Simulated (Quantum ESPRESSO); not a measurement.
# TlCl: valence-band photoemission, part 5 of 20

Aim: the valence spectrum of TlCl from He I to hard X-rays, and which orbitals make each feature.

Quantum ESPRESSO 7.5; DFT, PBE, plane waves, ultrasoft GBRV pseudopotentials, scalar-relativistic (the session's first sound run).

So far. Step 5 (The base run: bands): At this level the gap is 2.08 eV on the path. Step 5 (The base run: bands): The path shows a direct gap of 2.08 eV (valence top at X, conduction bottom at X).

The database entry behind the starting cell differs from later determinations by our own check (0.1 to 0.3 % short, probably kX units), so it need not match the best structure at ambient conditions.

**6. With spin–orbit coupling: self-consistent run**

This step: DFT, PBE, plane waves, norm-conserving PseudoDojo pseudopotentials, with spin-orbit coupling (Quantum ESPRESSO 7.5).

Spin–orbit coupling splits and shifts levels of heavy atoms, so the bands are solved again with spinors.

scf.in reads:

```
&control
  calculation = 'scf'
  prefix = 'pes'
  outdir = './tmp'
  pseudo_dir = './pp'
  tprnfor = .true.
  tstress = .true.
/
&system
  ibrav = 0
  nat = 2
  ntyp = 2
  ecutwfc = 62.0
  ecutrho = 248.0
  occupations = 'smearing'
  nbnd = 36
  smearing = 'fd'
  degauss = 0.00147
  noncolin = .true.
  lspinorb = .true.
/
&electrons
  conv_thr = 1.2e-08
  mixing_beta = 0.5
  electron_maxstep = 120
/
ATOMIC_SPECIES
Tl 204.3800 Tl.upf
Cl 35.4500 Cl.upf
CELL_PARAMETERS angstrom
 3.834000000 0.000000000 0.000000000
 0.000000000 3.834000000 0.000000000
 0.000000000 0.000000000 3.834000000
ATOMIC_POSITIONS crystal
Tl 0.000000000 0.000000000 0.000000000
Cl 0.500000000 0.500000000 0.500000000
K_POINTS automatic
8 8 8 0 0 0
```

On the command line:

```console
> OMP_NUM_THREADS=1 mpirun -n 4 pw.x -nk 4 -in scf.in > scf.out
```

Output:

```text
[banner, memory and clock lines left out]
Program PWSCF v.7.5 starts

          URL

     Message from routine setup:
     using ibrav=0 with symmetry is DISCOURAGED, use correct ibrav instead

     G-vector sticks info

     bravais-lattice index     =            0
     lattice parameter (alat)  =       7.2452  a.u.
     unit-cell volume          =     380.3233 (a.u.)^3
     number of atoms/cell      =            2
     number of atomic types    =            2
     number of electrons       =        20.00
     number of Kohn-Sham states=           36
     kinetic-energy cutoff     =      62.0000  Ry
     charge density cutoff     =     248.0000  Ry
     scf convergence threshold =      1.2E-08
     mixing beta               =       0.5000
     number of iterations used =            8  plain     mixing
     Exchange-correlation= PBE
                           (   1   4   3   4   0   0   0)
     Non magnetic calculation with spin-orbit

     celldm(1)=   7.245210  celldm(2)=   0.000000  celldm(3)=   0.000000
     celldm(4)=   0.000000  celldm(5)=   0.000000  celldm(6)=   0.000000

     crystal axes: (cart. coord. in units of alat)
               a(1) = (   1.000000   0.000000   0.000000 )
               a(2) = (   0.000000   1.000000   0.000000 )
               a(3) = (   0.000000   0.000000   1.000000 )

     reciprocal axes: (cart. coord. in units 2 pi/alat)
               b(1) = (  1.000000  0.000000  0.000000 )
               b(2) = (  0.000000  1.000000  0.000000 )
               b(3) = (  0.000000  0.000000  1.000000 )

     PseudoPot. # 1 for Tl read from file:
     ./pp/Tl.upf
     Pseudo is Norm-conserving + core correction, Zval = 13.0
     Generated using ONCVPSP code by D. R. Hamann
     Using radial grid of 2130 points, 10 beta functions with:
                l(1) =   0
                l(2) =   0
                l(3) =   1
                l(4) =   1
                l(5) =   1
                l(6) =   1
                l(7) =   2
                l(8) =   2
                l(9) =   2
               l(10) =   2

     PseudoPot. # 2 for Cl read from file:
     ./pp/Cl.upf
     Pseudo is Norm-conserving + core correction, Zval =  7.0
     Generated using ONCVPSP code by D. R. Hamann
     Using radial grid of 1028 points, 10 beta functions with:
                l(1) =   0
                l(2) =   0
                l(3) =   1
                l(4) =   1
                l(5) =   1
                l(6) =   1
                l(7) =   2
                l(8) =   2
                l(9) =   2
               l(10) =   2

     atomic species   valence    mass     pseudopotential
     Tl               13.00   204.38000     Tl( 1.00)
     Cl                7.00    35.45000     Cl( 1.00)

     48 Sym. Ops., with inversion, found

   Cartesian axes

     site n.     atom                  positions (alat units)
         1        Tl     tau(   1) = (   0.0000000   0.0000000   0.0000000  )
         2        Cl     tau(   2) = (   0.5000000   0.5000000   0.5000000  )

     number of k points=    35  Fermi-Dirac smearing, width (Ry)=  0.0015
                       cart. coord. in units 2pi/alat
        k(    1) = (   0.0000000   0.0000000   0.0000000), wk =   0.0019531
        k(    2) = (   0.0000000   0.0000000   0.1250000), wk =   0.0117188
        k(    3) = (   0.0000000   0.0000000   0.2500000), wk =   0.0117188
        k(    4) = (   0.0000000   0.0000000   0.3750000), wk =   0.0117188
        k(    5) = (   0.0000000   0.0000000  -0.5000000), wk =   0.0058594
        k(    6) = (   0.0000000   0.1250000   0.1250000), wk =   0.0234375
        k(    7) = (   0.0000000   0.1250000   0.2500000), wk =   0.0468750
        k(    8) = (   0.0000000   0.1250000   0.3750000), wk =   0.0468750
        k(    9) = (   0.0000000   0.1250000  -0.5000000), wk =   0.0234375
        k(   10) = (   0.0000000   0.2500000   0.2500000), wk =   0.0234375
        k(   11) = (   0.0000000   0.2500000   0.3750000), wk =   0.0468750
        k(   12) = (   0.0000000   0.2500000  -0.5000000), wk =   0.0234375
        k(   13) = (   0.0000000   0.3750000   0.3750000), wk =   0.0234375
        k(   14) = (   0.0000000   0.3750000  -0.5000000), wk =   0.0234375
        k(   15) = (   0.0000000  -0.5000000  -0.5000000), wk =   0.0058594
        k(   16) = (   0.1250000   0.1250000   0.1250000), wk =   0.0156250
[...]
k(   28) = (   0.2500000   0.2500000  -0.5000000), wk =   0.0234375
        k(   29) = (   0.2500000   0.3750000   0.3750000), wk =   0.0468750
        k(   30) = (   0.2500000   0.3750000  -0.5000000), wk =   0.0468750
        k(   31) = (   0.2500000  -0.5000000  -0.5000000), wk =   0.0117188
        k(   32) = (   0.3750000   0.3750000   0.3750000), wk =   0.0156250
        k(   33) = (   0.3750000   0.3750000  -0.5000000), wk =   0.0234375
        k(   34) = (   0.3750000  -0.5000000  -0.5000000), wk =   0.0117188
        k(   35) = (  -0.5000000  -0.5000000  -0.5000000), wk =   0.0019531

     Dense  grid:    25173 G-vectors     FFT dimensions: (  40,  40,  40)

     Initial potential from superposition of free atoms

     starting charge      19.9944, renormalised to      20.0000
     Starting wfcs are   26 randomized atomic wfcs +   10 random wfcs

     per-process dynamical memory:    66.5 Mb

     Self-consistent Calculation

     iteration #  1     ecut=    62.00 Ry     beta= 0.50
     Davidson diagonalization with overlap
     ethr =  1.00E-02,  avg # of iterations =  7.1

     Threshold (ethr) on eigenvalues was too large:
     Diagonalizing with lowered threshold

     Davidson diagonalization with overlap
     ethr =  4.32E-04,  avg # of iterations =  3.7

     total energy              =    -154.23146138 Ry
     estimated scf accuracy    <       0.08544979 Ry

     iteration #  2     ecut=    62.00 Ry     beta= 0.50
     Davidson diagonalization with overlap
     ethr =  4.27E-04,  avg # of iterations =  2.7

     total energy              =    -154.25401742 Ry
     estimated scf accuracy    <       0.00796332 Ry

     iteration #  3     ecut=    62.00 Ry     beta= 0.50
     Davidson diagonalization with overlap
     ethr =  3.98E-05,  avg # of iterations =  6.2

     total energy              =    -154.25525027 Ry
     estimated scf accuracy    <       0.00073908 Ry

     iteration #  4     ecut=    62.00 Ry     beta= 0.50
     Davidson diagonalization with overlap
     ethr =  3.70E-06,  avg # of iterations =  7.0

     total energy              =    -154.25531906 Ry
     estimated scf accuracy    <       0.00001710 Ry

     iteration #  5     ecut=    62.00 Ry     beta= 0.50
     Davidson diagonalization with overlap
     ethr =  8.55E-08,  avg # of iterations =  2.4

     total energy              =    -154.25532157 Ry
     estimated scf accuracy    <       0.00000376 Ry

     iteration #  6     ecut=    62.00 Ry     beta= 0.50
     Davidson diagonalization with overlap
     ethr =  1.88E-08,  avg # of iterations =  2.0

     total energy              =    -154.25532207 Ry
     estimated scf accuracy    <       0.00000209 Ry

     iteration #  7     ecut=    62.00 Ry     beta= 0.50
     Davidson diagonalization with overlap
     ethr =  1.05E-08,  avg # of iterations =  2.0

     total energy              =    -154.25532207 Ry
     estimated scf accuracy    <       0.00000034 Ry

     iteration #  8     ecut=    62.00 Ry     beta= 0.50
     Davidson diagonalization with overlap
     ethr =  1.72E-09,  avg # of iterations =  1.8

     End of self-consistent calculation

          k = 0.0000 0.0000 0.0000 (  3119 PWs)   bands (ev):

    -8.3971  -8.3971  -5.6631  -5.6631  -5.6631  -5.6631  -3.5251  -3.5251
    -3.5251  -3.5251  -3.3627  -3.3627   0.8702   0.8702   3.7239   3.7239
     3.9215   3.9215   3.9215   3.9215  11.6643  11.6643  13.2190  13.2190
    13.2190  13.2190  13.8195  13.8195  13.8195  13.8195  17.9419  17.9420
    19.2904  19.2904  19.2921  19.2936

          k = 0.0000 0.0000 0.1250 (  3118 PWs)   bands (ev):

    -8.3626  -8.3626  -5.6637  -5.6637  -5.6581  -5.6581  -3.5256  -3.5256
    -3.5155  -3.5155  -3.3718  -3.3718   0.7261   0.7261   3.8075   3.8075
     3.9797   3.9797   4.0300   4.0300  11.0293  11.0293  12.6443  12.6443
    13.3144  13.3144  13.6079  13.6079  14.4793  14.4793  18.7447  18.7448
    19.1912  19.1916  19.2684  19.2687

          k = 0.0000 0.0000 0.2500 (  3118 PWs)   bands (ev):

    -8.2767  -8.2767  -5.6653  -5.6653  -5.6473  -5.6473  -3.5281  -3.5281
    -3.4928  -3.4928  -3.3920  -3.3920   0.3999   0.3999   3.9910   3.9910
     4.1247   4.1247   4.3846   4.3846   9.5548   9.5548  12.0012  12.0012
    13.1098  13.1098  13.5856  13.5856  15.8571  15.8571  18.6290  18.6290
    19.2267  19.2267  19.3199  19.3201

          k = 0.0000 0.0000 0.3750 (  3138 PWs)   bands (ev):

    -8.1867  -8.1867  -5.6670  -5.6670  -5.6386  -5.6386  -3.5333  -3.5333
    -3.4718  -3.4718  -3.4090  -3.4090   0.0993   0.0993   4.1677   4.1677
     4.2773   4.2773   4.9671   4.9671   8.0760   8.0760  11.5244  11.5244
    12.6328  12.6328  13.9552  13.9552  17.4397  17.4397  17.7160  17.7160
    19.3194  19.3195  19.7670  19.7670

          k = 0.0000 0.0000-0.5000 (  3178 PWs)   bands (ev):

[...]
19.3195  19.3196  20.1494  20.1495

          k = 0.0000 0.1250 0.1250 (  3109 PWs)   bands (ev):

[...]
18.5533  18.5533  19.8921  19.8921

          k = 0.0000 0.1250 0.2500 (  3127 PWs)   bands (ev):

[...]
18.2597  18.2597  19.4788  19.4789

          k = 0.0000 0.1250 0.3750 (  3138 PWs)   bands (ev):

[...]
18.3988  18.3988  18.8986  18.8986

          k = 0.0000 0.1250-0.5000 (  3138 PWs)   bands (ev):

[...]
18.8840  18.8840  19.3925  19.3925

          k = 0.0000 0.2500 0.2500 (  3129 PWs)   bands (ev):

[...]
17.5637  17.5637  20.1222  20.1222

          k = 0.0000 0.2500 0.3750 (  3129 PWs)   bands (ev):

[...]
18.4151  18.4151  19.3159  19.3164

          k = 0.0000 0.2500-0.5000 (  3134 PWs)   bands (ev):

[...]
18.4500  18.4500  18.8885  18.8885

          k = 0.0000 0.3750 0.3750 (  3141 PWs)   bands (ev):

[...]
18.0963  18.0963  19.2247  19.2247

          k = 0.0000 0.3750-0.5000 (  3138 PWs)   bands (ev):

[...]
17.4092  17.4092  19.2723  19.2723

          k = 0.0000-0.5000-0.5000 (  3136 PWs)   bands (ev):

[...]
16.9586  16.9586  20.6585  20.6587

          k = 0.1250 0.1250 0.1250 (  3116 PWs)   bands (ev):

[...]
18.7464  18.7464  18.8396  18.8396

          k = 0.1250 0.1250 0.2500 (  3133 PWs)   bands (ev):

[...]
k = 0.1250 0.1250 0.3750 (  3132 PWs)   bands (ev):

[...]
k = 0.1250 0.1250-0.5000 (  3134 PWs)   bands (ev):

[...]
k = 0.1250 0.2500 0.2500 (  3133 PWs)   bands (ev):

[...]
k = 0.1250 0.2500 0.3750 (  3136 PWs)   bands (ev):

[...]
k = 0.1250 0.2500-0.5000 (  3136 PWs)   bands (ev):

[...]
k = 0.1250 0.3750 0.3750 (  3143 PWs)   bands (ev):

[...]
k = 0.1250 0.3750-0.5000 (  3150 PWs)   bands (ev):

[...]
k = 0.1250-0.5000-0.5000 (  3140 PWs)   bands (ev):

[...]
k = 0.2500 0.2500 0.2500 (  3133 PWs)   bands (ev):

[...]
k = 0.2500 0.2500 0.3750 (  3147 PWs)   bands (ev):

[...]
k = 0.2500 0.2500-0.5000 (  3140 PWs)   bands (ev):

[...]
20.8575  20.8575  20.9027  20.9028

          k = 0.2500 0.3750 0.3750 (  3143 PWs)   bands (ev):

[...]
20.4496  20.4496  20.9015  20.9015

          k = 0.2500 0.3750-0.5000 (  3138 PWs)   bands (ev):

[...]
20.9311  20.9311  21.3990  21.3995

          k = 0.2500-0.5000-0.5000 (  3136 PWs)   bands (ev):

[...]
20.9839  20.9839  21.6573  22.0031

          k = 0.3750 0.3750 0.3750 (  3139 PWs)   bands (ev):

[...]
21.4026  21.4026  21.9321  21.9434

          k = 0.3750 0.3750-0.5000 (  3140 PWs)   bands (ev):

[...]
21.6737  21.6737  21.9486  21.9487

          k = 0.3750-0.5000-0.5000 (  3136 PWs)   bands (ev):

    -7.8791  -7.8791  -5.6425  -5.6425  -5.6281  -5.6281  -3.5638  -3.5638
    -3.4133  -3.4133  -3.3887  -3.3887   3.0155   3.0155   3.1985   3.1985
     3.1992   3.1992   3.5050   3.5050   7.4507   7.4507   8.6273   8.6273
     8.8748   8.8748  17.2268  17.2268  17.9942  17.9942  18.0640  18.0640
    21.7926  21.7929  22.0244  22.0255

          k =-0.5000-0.5000-0.5000 (  3112 PWs)   bands (ev):

    -7.8483  -7.8483  -5.6420  -5.6420  -5.6420  -5.6420  -3.5874  -3.5874
    -3.3975  -3.3975  -3.3975  -3.3975   3.2795   3.2795   3.3502   3.3502
     3.3974   3.3974   3.3974   3.3974   7.0143   7.0143   8.3027   8.3027
     8.3027   8.3027  18.2312  18.2312  18.2312  18.2312  18.2943  18.2944
    21.8519  21.8519  22.1021  22.1021

     the Fermi energy is     5.8869 ev

!    total energy              =    -154.25532212 Ry
     estimated scf accuracy    <          4.6E-10 Ry
     smearing contrib. (-TS)   =      -0.00000000 Ry
     internal energy E=F+TS    =    -154.25532212 Ry

     The total energy is F=E-TS. E is the sum of the following terms:
     one-electron contribution =     -29.28101645 Ry
     hartree contribution      =      27.63588149 Ry
     xc contribution           =     -47.09451525 Ry
     ewald contribution        =    -105.51567190 Ry

     convergence has been achieved in   8 iterations

     Forces acting on atoms (cartesian axes, Ry/au):

     atom    1 type  1   force =     0.00000000    0.00000000    0.00000000
     atom    2 type  2   force =     0.00000000    0.00000000    0.00000000

     Total force =     0.000000     Total SCF correction =     0.000000

     Computing stress (Cartesian axis) and pressure

          total   stress  (Ry/bohr**3)                   (kbar)     P=       11.04
   0.00007502   0.00000000   0.00000000           11.04        0.00        0.00
   0.00000000   0.00007502   0.00000000            0.00       11.04        0.00
   0.00000000   0.00000000   0.00007502            0.00        0.00       11.04

     XML data file, charge density, pseudopotentials, collected wavefunctions

                                        0.00s GPU  (     390 calls)
```

Elapsed: 33 s, on 4 MPI ranks of Arm Neoverse V1, shared host; 2.2 min of CPU time.

This step gave:

```
free energy       : -2098.7506 eV
Fermi energy      : 5.887 eV
pressure          : 1.104 GPa
gap on the k-mesh : 1.609 eV
```

The run ends at a pressure of 1.10 GPa.

(Part 5 of 20 ends here.)

[Logs are printed without paths, hosts, clocks, repeated set-up lines and the standing remarks that a program may print on its own settings, such as how far it seeks lower states.]

[Hosts, paths, dates, database ids (printed as entryN), source tags and the programs' standing remarks are cut or masked in the printed files.]

[Maps of the electrostatic potential energy from the unnamed code leave out the sawtooth potential of an applied field or a dipole correction, so their vacuum need not be flat; work functions include it.]

[Peak lists hold at most the 14 tallest peaks of each spectrum; further lines can be left out.]
